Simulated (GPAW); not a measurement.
# Angle-resolved view of monolayer CdCl2, part 3 of 3

Wanted: the bands by layer, the work function or ionisation potential, and valence spectra of monolayer CdCl2. Spin–orbit coupling is left out of the bands unless a step names it.

GPAW 26.7.0; DFT, PBEsol, PAW datasets of GPAW, plane waves, scalar-relativistic.

So far, gap on the k-mesh (eV): step 2 (the crystal that the slab is cut from) 2.83.

**4. Layer-resolved bands, DOS and potential**

The main run: bands along the zone's path, the DOS and the planar potential.

run.py reads:

```python
import json
import numpy as np
from ase import Atoms
from ase.parallel import paropen
from gpaw import GPAW, PW, FermiDirac, Mixer, MixerDif, setup_paths

setup_paths.insert(0, '.')
atoms = Atoms(['Cl', 'Cd', 'Cl'],
              cell=[[3.823617, 0.000242, 0.0], [0.00634, 3.821502, 0.0], [0.0, 0.0, 17.82076]],
              scaled_positions=[[0.34061, 0.171504, 0.586587], [0.84185, 0.165628, 0.499947], [0.830477, 0.666311, 0.413374]],
              pbc=(True, True, True))
params = dict(mode=PW(420),
              xc='PBEsol',
              kpts={'size': (8, 8, 1), 'gamma': True},
              occupations=FermiDirac(0.02),
              nbands=-8,
              maxiter=200,
              txt='gs.txt',
              mixer=Mixer(0.05, 8, 80))
atoms.calc = calc = GPAW(**params)
atoms.get_potential_energy()
ef = calc.get_fermi_level()
nk, ns = len(calc.get_ibz_k_points()), calc.get_number_of_spins()
out = dict(free=atoms.get_potential_energy(force_consistent=True), ef=ef, nel=calc.get_number_of_electrons(), cell=atoms.cell[:], frac=atoms.get_scaled_positions(wrap=False),
           eig=[[calc.get_eigenvalues(k, s) for k in range(nk)] for s in range(ns)], forces=atoms.get_forces(apply_constraint=False))
out['v'] = calc.get_electrostatic_potential().mean(axis=(0, 1))
out['site_potential'] = calc.get_atomic_electrostatic_potentials()
dos = calc.dos(shift_fermi_level=False)
e = ef + np.arange(-30, 12, 0.05)
out['e'], out['dos'] = e - ef, dos.raw_dos(e, width=0.12)
kpts = [[0.5, 0.5, 0.0], [0.475, 0.475, 0.0], [0.45, 0.45, 0.0], [0.425, 0.425, 0.0], ..., [0.5, 0.464286, 0.0]]  # list cut here
bands = calc.fixed_density(kpts=kpts, symmetry='off', txt='bands.txt', convergence={'bands': -2})
out['band_e'] = [[bands.get_eigenvalues(k, s) for k in range(len(kpts))] for s in range(ns)]
bands.write('bands.gpw', mode='all')
with paropen('out.json', 'w') as f:
    json.dump(out, f, default=lambda a: a.tolist())
```

The run is started by

```
$ gpaw-setup -f PBEsol Cl > setup.log
$ gpaw-setup -f PBEsol Cd > setup.log
$ OMP_NUM_THREADS=1 mpirun -n 4 gpaw python run.py > run.log
```

The log of the run:

```text
__  _  _
 | _ |_)|_||  |
 |__||  | ||/\| - 26.7.0

units:  Angstrom and eV
cores:  4
OpenMP: True

Versions:

Paths:

Git-hashes:

OMP_NUM_THREADS: 1

Environment variables:
  GPAW_CPUPY:          False
  GPAW_DEBUG:          False
  GPAW_MPI_BACKEND:    cgpaw
  GPAW_MPI_OPTIONS:    None
  GPAW_NO_C_EXTENSION: False
  GPAW_NO_GPU_MPI:     False
  GPAW_TRACE:          False
  GPAW_USE_GPUS:       False

Input parameters:
  mode=PW(ecut=420.0),
  kpts=MonkhorstPack(size=(8, 8, 1), gamma=True),
  maxiter=200,
  mixer=Pulay(name='pulay', nmaxold=8, beta=0.05, weight=80, sigma=0.015, g_ss=None),
  nbands=-8,
  occupations=Occupations(name='fermi-dirac', width=0.02, fixmagmom=False),
  xc=XC(name='PBEsol')

Diagonalizing LCAO Hamiltonian
Converting LCAO to pw mode

       Cl

            Cd
             Cl

Atoms  # Å, Bohr magnetons
|   | symbol |        x |        y |         z |    initial magnetic moments |
|---|--------|----------|----------|-----------|-----------------------------|
| 0 |     Cl | 1.303450 | 0.655485 | 10.453426 | ( 0.0000,  0.0000,  0.0000) |
| 1 |     Cd | 3.219962 | 0.633151 |  8.909435 | ( 0.0000,  0.0000,  0.0000) |
| 2 |     Cl | 3.179650 | 2.546510 |  7.366639 | ( 0.0000,  0.0000,  0.0000) |

Unit cell  # Å
| periodic |        x |        y |         z |   lengths |    angles |
|----------|----------|----------|-----------|-----------|-----------|
|      yes | 3.823617 | 0.000242 |  0.000000 |  3.823617 | 90.000000 |
|      yes | 0.006340 | 3.821502 |  0.000000 |  3.821507 | 90.000000 |
|      yes | 0.000000 | 0.000000 | 17.820760 | 17.820760 | 89.901318 |

Number of symmetries: 1
Symmetry operations  # r_c * U_cc + t_c -> r_c
|   | kind |            matrix            |
|---|------|------------------------------|
| 0 |  E   |  1, 0, 0,  0, 1, 0,  0, 0, 1 |

BZ-sampling:
  Number of BZ points: 64
  Number of IBZ points: 34

  Monkhorst-Pack size: [8, 8, 1]
  Monkhorst-Pack shift: [0.0625, 0.0625, 0.0]

K-points  # in reciprocal-cell coordinates
|     |                                coordinates |     weight |
|-----|--------------------------------------------|------------|
|   0 | (  0.00000000,   0.00000000,   0.00000000) | 0.01562500 |
|   1 | (  0.00000000,   0.12500000,   0.00000000) | 0.03125000 |
|   2 | (  0.00000000,   0.25000000,   0.00000000) | 0.03125000 |
|   3 | (  0.00000000,   0.37500000,   0.00000000) | 0.03125000 |
|   4 | (  0.00000000,   0.50000000,   0.00000000) | 0.01562500 |
|   5 | (  0.12500000,  -0.37500000,   0.00000000) | 0.03125000 |
|   6 | (  0.12500000,  -0.25000000,   0.00000000) | 0.03125000 |
|   7 | (  0.12500000,  -0.12500000,   0.00000000) | 0.03125000 |
|   8 | (  0.12500000,   0.00000000,   0.00000000) | 0.03125000 |
|   9 | (  0.12500000,   0.12500000,   0.00000000) | 0.03125000 |
| ... |                                            |            |
|  33 | (  0.50000000,   0.50000000,   0.00000000) | 0.01562500 |

Plane wave coefficients: 5125
Cutoff: 420.0 eV

Spin-components: 1 (collinear spins)
Bands:           21
Projectors:      16
Spin-degeneracy: 2
Datatype:        complex128

  Storage: CPU
  Wave functions: 58_159_584 bytes (14_539_896 per core)
  Projectors: 63_698_592 bytes (15_924_648 per core)

Parallelization:
  kpt:    4
  domain: 1
  band:   1

Density:
  Valence electrons: 26.0
  Components: 1
  Grid points: [20 20 90]
  Charge: 0.0  # |e|

Potential:
  Grid points: [20 20 90]

species:
  Cl:
    name:    Chlorine
    Z:       17.0
    valence: 7
    core:    10
    charge:  0.0  # [|e|]
    compensation charges:
      type: gauss
      rc: 0.25  # [Å]
      lmax: 2
    cutoffs:
      filter: 1.40  # [Å]
      core: 1.49  # [Å]
    projectors
    | kind |    occ | energy [eV] | rcut [Å] |
    |------|--------|-------------|----------|
    |   3s |  2.000 |     -20.615 |    0.794 |
    |   3p |  5.000 |      -8.561 |    0.794 |
    |    s |        |       6.597 |    0.794 |
    |    p |        |      18.651 |    0.794 |
    |    d |        |       0.000 |    0.794 |

    Using partial waves for Cl as LCAO basis

  Cd:
    name:    Cadmium
    Z:       48.0
    valence: 12
    core:    36
    charge:  0.0  # [|e|]
    compensation charges:
      type: gauss
      rc: 0.38  # [Å]
      lmax: 2
    cutoffs:
      filter: 2.12  # [Å]
      core: 2.62  # [Å]
    projectors
    | kind |    occ | energy [eV] | rcut [Å] |
    |------|--------|-------------|----------|
    |   5s |  2.000 |      -5.696 |    1.191 |
    |   5p |  0.000 |      -1.145 |    1.228 |
    |   4d | 10.000 |     -11.735 |    1.164 |
    |    s |        |      21.516 |    1.191 |
    |    p |        |      26.066 |    1.228 |
    |    d |        |      15.476 |    1.164 |

    Using partial waves for Cd as LCAO basis

Reference energy: -177174.518728  # eV

eigensolver:
  PPCG
  Converge bands: occupied
  niter=2

density mixing:
  Pulay-Mixer
  Linear mixing parameters: 0.05
  Old densities: 8
  Fourier metric: weight=80, sigma=0.015

occupation numbers:
  Fermi-Dirac:
    width: 0.0200  # eV

poisson solver:
  ecut: 3360.0  # eV

xc functional:
  name: PBEsol with 2 nearest neighbor stencil

Initialization done in: 2.246 s

convergence criteria:
- Maximum [total energy] change in last 3 cyles: 0.0005 eV / valence electron
- Maximum integral of absolute [dens]ity change: 0.0001 electrons / valence electron
- Maximum integral of absolute [eigenst]ate change: 4e-08 eV^2 / valence electron
maximum number of iterations: 200

SCF iterations
|iter     |     time |      energy | eigst |  dens |
|---------|----------|-------------|-------|-------|
|iter:   1|       0s |   -8.848075 | -0.54 |       |
|iter:   2|       1s |   -8.707406 | -1.80 | -1.20 |
|iter:   3|       2s |   -8.232160 | -1.44 | -1.25 |
|iter:   4|       3s |   -8.215107 | -2.44 | -1.50 |
|iter:   5|       4s |   -8.188366 | -2.37 | -1.57 |
|iter:   6|       5s |   -8.190447 | -3.74 | -2.18 |
|iter:   7|       6s |   -8.184108c| -3.09 | -2.13 |
|iter:   8|       7s |   -8.184201c| -3.96 | -2.61 |
|iter:   9|       8s |   -8.184145c| -4.84 | -2.85 |
|iter:  10|       9s |   -8.184142c| -6.02 | -3.28 |
|iter:  11|      10s |   -8.184128c| -5.59 | -3.43 |
|iter:  12|      11s |   -8.184127c| -6.71 | -4.01c|
|iter:  13|      12s |   -8.184127c| -7.44c| -4.17c|

Converged in 13 steps
SCF loop duration: 12.774 s (0.983 s/step)
Energy contributions relative to reference atoms: (reference = -177174.518728)

Energy contributions:
  Kinetic:          22.853157
  Coulomb:         -21.036891
  Zero:              0.104371
  External:          0.000000
  Xc:              -10.104764
  Entropy:          -0.000000
  Spinorbit:         0.000000
  ----------------------------
  Free energy:      -8.184127
  Extrapolated:     -8.184127

dipole moment: (7.993219, -7.600601, -0.000573)  # |e|*Ang

Fermi level: -3.142
Eigenvalues  # (at kpt = [0.000, 0.000, 0.000])
| band index |      eig [eV] | occ [0-2] |
|------------|---------------|-----------|
|          0 |       -18.635 |     2.000 |
|        ... |               |           |
|          5 |       -11.491 |     2.000 |
|          6 |       -11.228 |     2.000 |
|          7 |        -7.887 |     2.000 |
|          8 |        -6.150 |     2.000 |
|          9 |        -6.145 |     2.000 |
|         10 |        -5.772 |     2.000 |
|         11 |        -5.210 |     2.000 |
|         12 |        -5.205 |     2.000 |
|         13 |        -1.549 |     0.000 |
|         14 |         0.813 |     0.000 |
|         15 |         2.322 |     0.000 |
|         16 |         2.542 |     0.000 |
|         17 |         3.321 |     0.000 |
|         18 |         3.969 |     0.000 |
|         19 |         4.496 |     0.000 |
|         20 |         4.711 |     0.000 |

Gap: 3.657 eV
Transition (v -> c):
  (s=0, k=0, n=12, [0.00, 0.00, 0.00]) -> (s=0, k=0, n=13, [0.00, 0.00, 0.00])
No difference between direct/indirect transitions

Forces  # eV/Ang
|        x |        y |        z |
|----------|----------|----------|
| -0.00285 | -0.00334 |  0.00469 |  # Cl   0
| -0.00339 |  0.00246 |  0.01112 |  # Cd   1
|  0.00636 |  0.00079 | -0.01570 |  # Cl   2

Force computation time: 0.111  # s
```

It took 45 s on 4 MPI ranks of Intel Xeon Platinum 8375C at 2.90GHz (Ice Lake), shared host.

This step gave:

| Item | Value |
| --- | --- |
| Fermi energy | -3.142 eV |

A(k,E), total over k along the path and E. Zero: valence-band maximum.

Values in eV⁻¹, 12 rows by 16 columns, each cell a mean:
```
2.01 1.21 0.39 0.11 0.17 0.75 0.84 0.84 0.40 0.12 0.15 0.16 0.18 0.43 1.21 2.01
0.19 0.28 0.64 0.79 0.31 0.10 0.14 0.11 0.12 0.42 0.73 0.78 0.81 0.65 0.28 0.19
0.04 0.04 0.05 0.11 0.62 0.78 0.60 0.71 0.80 0.51 0.18 0.13 0.07 0.05 0.04 0.04
0.03 0.03 0.03 0.03 0.06 0.14 0.35 0.22 0.08 0.05 0.04 0.04 0.03 0.03 0.03 0.03
0.03 0.03 0.03 0.04 0.05 0.06 0.07 0.07 0.05 0.05 0.04 0.04 0.04 0.03 0.03 0.03
0.06 0.06 0.07 0.09 0.11 0.15 0.18 0.16 0.14 0.12 0.12 0.11 0.09 0.07 0.06 0.06
0.21 0.28 0.54 1.15 1.71 2.00 2.10 2.06 1.83 1.52 1.44 1.41 1.10 0.61 0.28 0.21
3.15 3.07 2.88 2.51 2.44 2.32 2.24 2.26 2.20 2.11 2.12 2.15 2.46 2.65 2.91 3.14
1.19 1.20 1.16 0.96 0.54 0.42 0.43 0.42 0.63 0.91 0.93 0.93 0.97 1.30 1.37 1.20
0.88 0.89 0.88 0.84 0.78 0.69 0.64 0.67 0.77 0.85 0.80 0.73 0.78 0.84 0.87 0.88
0.13 0.12 0.09 0.07 0.06 0.05 0.05 0.05 0.06 0.09 0.19 0.27 0.21 0.15 0.13 0.14
0.03 0.03 0.03 0.03 0.02 0.02 0.02 0.02 0.02 0.03 0.03 0.03 0.03 0.03 0.03 0.03
```
Columns: k along the path (Å⁻¹) from 0 to 2.81; rows upwards: E (eV) from -5.64 to 6.66.

A(k,E), top over k along the path and E. Zero: valence-band maximum.

Ten even steps from '0' (0.01 eV⁻¹) to '9' (1.35 eV⁻¹), each cell a mean:
```
442000000131113200000000000234
222110000002220000000000012222
000011100000000000000011110000
000000011000000001111110000000
000000001210001110000000000000
000000000012221000000000000000
000000000000000000000000000000
000000000000000000000000000000
000000000000000000000000000000
000000000000000000000000000000
000000000000000000000000000000
000000011245655444444431000000
011235689987667666666678852110
888887666688886544444444579998
666655665421113432110011234566
444443210000000012322222222344
111001112222222221000000000001
222222211000000123432222333322
000000000000000000023332211000
000000000000000000000000000000
000000000000000000000000000000
000000000000000000000000000000
```
Columns: k along the path (Å⁻¹) from 0 to 2.81; rows upwards: E (eV) from -5.64 to 6.66.

A(k,E), middle over k along the path and E. Zero: valence-band maximum.

Values in eV⁻¹, 12 rows by 16 columns, each cell a mean:
```
0.71 0.45 0.15 0.04 0.02 0.09 0.10 0.10 0.05 0.04 0.06 0.07 0.07 0.17 0.45 0.71
0.07 0.11 0.24 0.27 0.09 0.02 0.02 0.02 0.03 0.14 0.26 0.28 0.30 0.25 0.11 0.07
0.01 0.01 0.02 0.03 0.19 0.22 0.16 0.20 0.24 0.16 0.06 0.05 0.03 0.02 0.01 0.01
0.01 0.01 0.01 0.01 0.01 0.03 0.09 0.06 0.02 0.01 0.01 0.01 0.01 0.01 0.01 0.01
0.01 0.01 0.01 0.01 0.01 0.01 0.01 0.01 0.01 0.01 0.01 0.01 0.01 0.01 0.01 0.01
0.01 0.01 0.01 0.01 0.01 0.01 0.01 0.01 0.01 0.01 0.01 0.01 0.01 0.01 0.01 0.01
0.03 0.03 0.05 0.09 0.11 0.12 0.12 0.12 0.11 0.10 0.09 0.09 0.07 0.05 0.03 0.03
0.44 0.40 0.34 0.28 0.26 0.23 0.22 0.22 0.22 0.20 0.21 0.23 0.26 0.30 0.37 0.44
0.12 0.13 0.14 0.12 0.08 0.08 0.09 0.09 0.10 0.16 0.17 0.18 0.18 0.19 0.16 0.12
0.22 0.22 0.22 0.21 0.20 0.18 0.17 0.17 0.20 0.20 0.18 0.16 0.18 0.20 0.22 0.22
0.03 0.03 0.02 0.01 0.01 0.01 0.01 0.01 0.01 0.02 0.04 0.06 0.05 0.03 0.03 0.03
0.01 0.01 0.01 0.00 0.00 0.00 0.00 0.00 0.00 0.00 0.01 0.01 0.01 0.01 0.01 0.01
```
Columns: k along the path (Å⁻¹) from 0 to 2.81; rows upwards: E (eV) from -5.64 to 6.66.

Peaks of A(k,E) at the labelled points: for each region the eleven nearest the zero at most, each over 6 % of that point's highest, and the highest may be left out; weight and spread sum the levels within three half widths or 0.3 eV, so near peaks share levels. Peaks of the spectral function, the first 40 of 50 rows:

```csv
point,weight on,E (eV),A (1/eV),weight near the peak,rms spread of levels (eV)
M,total,-3.32,2.193,1,0
M,total,-2.06,2.386,1,0
M,total,-1.26,5.587,4,0.127
M,total,-1.08,5.307,4,0.127
M,total,5.96,2.35,1,0
M,total,6.58,4.349,2,0.003
M,top,-3.32,0.62,0.28,0
M,top,-2.06,0.946,0.406,0
M,top,-1.06,2.002,1.383,0.124
M,top,5.96,0.525,0.22,0
M,top,6.58,1.088,0.502,0.003
M,middle,-3.32,0.592,0.275,0
M,middle,-2.06,0.156,0.05,0
M,middle,-1.28,1.071,0.574,0.092
M,middle,5.94,0.976,0.427,0
M,middle,6.58,1.362,0.62,0.003
Γ,total,-2.68,2.178,1,0
Γ,total,-0.94,4.663,3,0.177
Γ,total,-0.58,3.01,3,0.177
Γ,total,0,4.493,2,0.002
Γ,total,3.66,2.148,1,0
Γ,total,6.02,2.172,1,0
Γ,top,-2.68,0.593,0.269,0
Γ,top,-0.94,1.777,1.094,0.172
Γ,top,-0.58,1.042,1.094,0.172
Γ,top,0,1.912,0.86,0.002
Γ,top,3.66,0.528,0.245,0
Γ,top,6.02,0.74,0.342,0
Γ,middle,-2.68,0.587,0.275,0
Γ,middle,-0.94,0.415,0.301,0.186
Γ,middle,-0.58,0.335,0.301,0.186
Γ,middle,-0.02,0.183,0.072,0.002
Γ,middle,3.66,0.609,0.286,0
Γ,middle,6.02,0.256,0.119,0
X,total,-3.52,2.169,1,0
X,total,-2.08,2.24,1,0
X,total,-0.74,3.766,3,0.165
X,total,-0.08,2.513,1,0
X,total,4.9,2.132,1,0
X,top,-3.52,1.067,0.497,0
```

From the valence-band maximum. The planar mean, electrostatic potential by z:

z (Å), planar mean, electrostatic potential (eV) and a bar from the least value:
```
      0.0       7.84 ##############################
      0.5       7.84 ##############################
      1.0       7.84 ##############################
      1.5       7.84 ##############################
      2.0       7.84 ##############################
      2.5       7.84 ##############################
      3.0       7.84 ##############################
      3.5       7.84 ##############################
      4.0       7.84 ##############################
      4.5       7.84 ##############################
      5.0       7.83 ##############################
      5.5       7.79 ##############################
      6.0       7.54 #############################
      6.5       6.18 ###########################
      7.0      -0.38 ##############
      7.5      -6.08 ##
      8.0       0.94 ################
      8.5      -2.98 #########
      9.0      -7.27 
      9.5      -0.39 ##############
     10.0      -0.53 #############
     10.5      -6.80 #
     11.0       3.06 #####################
     11.5       6.95 ############################
     12.0       7.69 ##############################
     12.5       7.82 ##############################
     13.0       7.84 ##############################
     13.5       7.84 ##############################
     14.0       7.84 ##############################
     14.5       7.84 ##############################
     15.0       7.84 ##############################
     15.5       7.84 ##############################
     16.0       7.84 ##############################
     16.5       7.84 ##############################
     17.0       7.84 ##############################
     17.5       7.84 ##############################
```

The DOS has structure finer than the step of the table below, so its rows give means over 1 eV, whole bins alone (the curve runs from -14.7 to 7.91 eV). Peaks (eV: height): -13.2: 13.8, -6.1: 17.8, -3.3: 3.94, -0.8: 9.16, -0.2: 4.99, 7.1: 3.97, 7.5: 5.03.

The DOS by E, zero at the valence-band maximum; means over each step:

```csv
E (eV),DOS (states/eV/cell)
-14,0.0568
-13,3.94
-12,0
-11,0
-10,0
-9,0
-8,0
-7,1.44
-6,8.56
-5,0
-4,0.102
-3,1.90
-2,1.97
-1,5.97
0,2.07
1,0
2,0
3,0.00177
4,0.394
5,1.13
6,0.631
7,2.19
```

Electrostatic potential energy averaged over the atom's compensation charge by atom:

```csv
atom,electrostatic potential energy averaged over the atom's compensation charge (eV)
Cl1,-193
Cd2,-98
Cl3,-193
```

States with weight above 0.08 nearest the zero at M of the zone, within the window kept, -3.5 to 6.7 eV (levels that the program groups as degenerate share a row):

```csv
E (eV),"weight, total","weight, top","weight, middle"
-3.31,1.00,0.28,0.28
-2.07,1.00,0.41,0.05
-1.29,1.00,0.04,0.23
-1.28,1.00,0.53,0.23
-1.08,1.00,0.39,0.07
-1.00,1.00,0.43,0.03
5.95,1.00,0.22,0.43
6.57,1.00,0.31,0.31
6.58,1.00,0.19,0.31
```

States with weight above 0.08 nearest the zero at Γ of the zone, within the window kept, -3.5 to 6.7 eV (levels that the program groups as degenerate share a row):

```csv
E (eV),"weight, total","weight, top","weight, middle"
-2.68,1.00,0.27,0.28
-0.94,1.00,0.43,0.09
-0.94,1.00,0.34,0.09
-0.57,1.00,0.33,0.13
-0.01,1.00,0.28,0.04
0.00,1.00,0.58,0.04
3.66,1.00,0.24,0.29
6.02,1.00,0.34,0.12
```

States with weight above 0.08 nearest the zero at X of the zone, within the window kept, -3.5 to 6.7 eV (levels that the program groups as degenerate share a row):

```csv
E (eV),"weight, total","weight, top","weight, middle"
-3.52,1.00,0.50,0.23
-2.08,1.00,0.26,0.20
-0.94,1.00,0.19,0.12
-0.73,1.00,0.30,0.10
-0.53,1.00,0.01,0.07
-0.07,1.00,0.84,0.04
4.91,1.00,0.18,0.36
```

The largest force component on a free atom is 0.016 eV/Å, so the atoms are at rest for these settings too.

**5. Results**

```json
{"ionisation potential": "7.84 eV", "electron affinity (Kohn–Sham)": "4.19 eV"}
```

**Reading.** The valence top of monolayer CdCl2 lies 7.84 eV below the vacuum and the lowest empty level 4.19 eV. The gap on the path is direct at Γ. The scalar-relativistic gap is 0.82 eV wider than in the crystal as given, the usual direction, since the bands that disperse along the stacking narrow in few sheets; relaxation of the sheet may add to it. The structure comes from a computed Materials Project entry, not from a measurement. Spin–orbit coupling is left out, which matters for the heavy atoms here. The affinity uses the Kohn–Sham gap, which is too small, so the true affinity is lower and the true ionisation potential usually higher.

[Logs are printed without paths, hosts, clocks, repeated set-up lines and the standing remarks that a program may print on its own settings, such as how far it seeks lower states.]

[Hosts, paths, dates, database ids (printed as entryN), source tags and the programs' standing remarks are cut or masked in the printed files.]

[Maps of the electrostatic potential energy from the unnamed code leave out the sawtooth potential of an applied field or a dipole correction, so their vacuum need not be flat; work functions include it.]
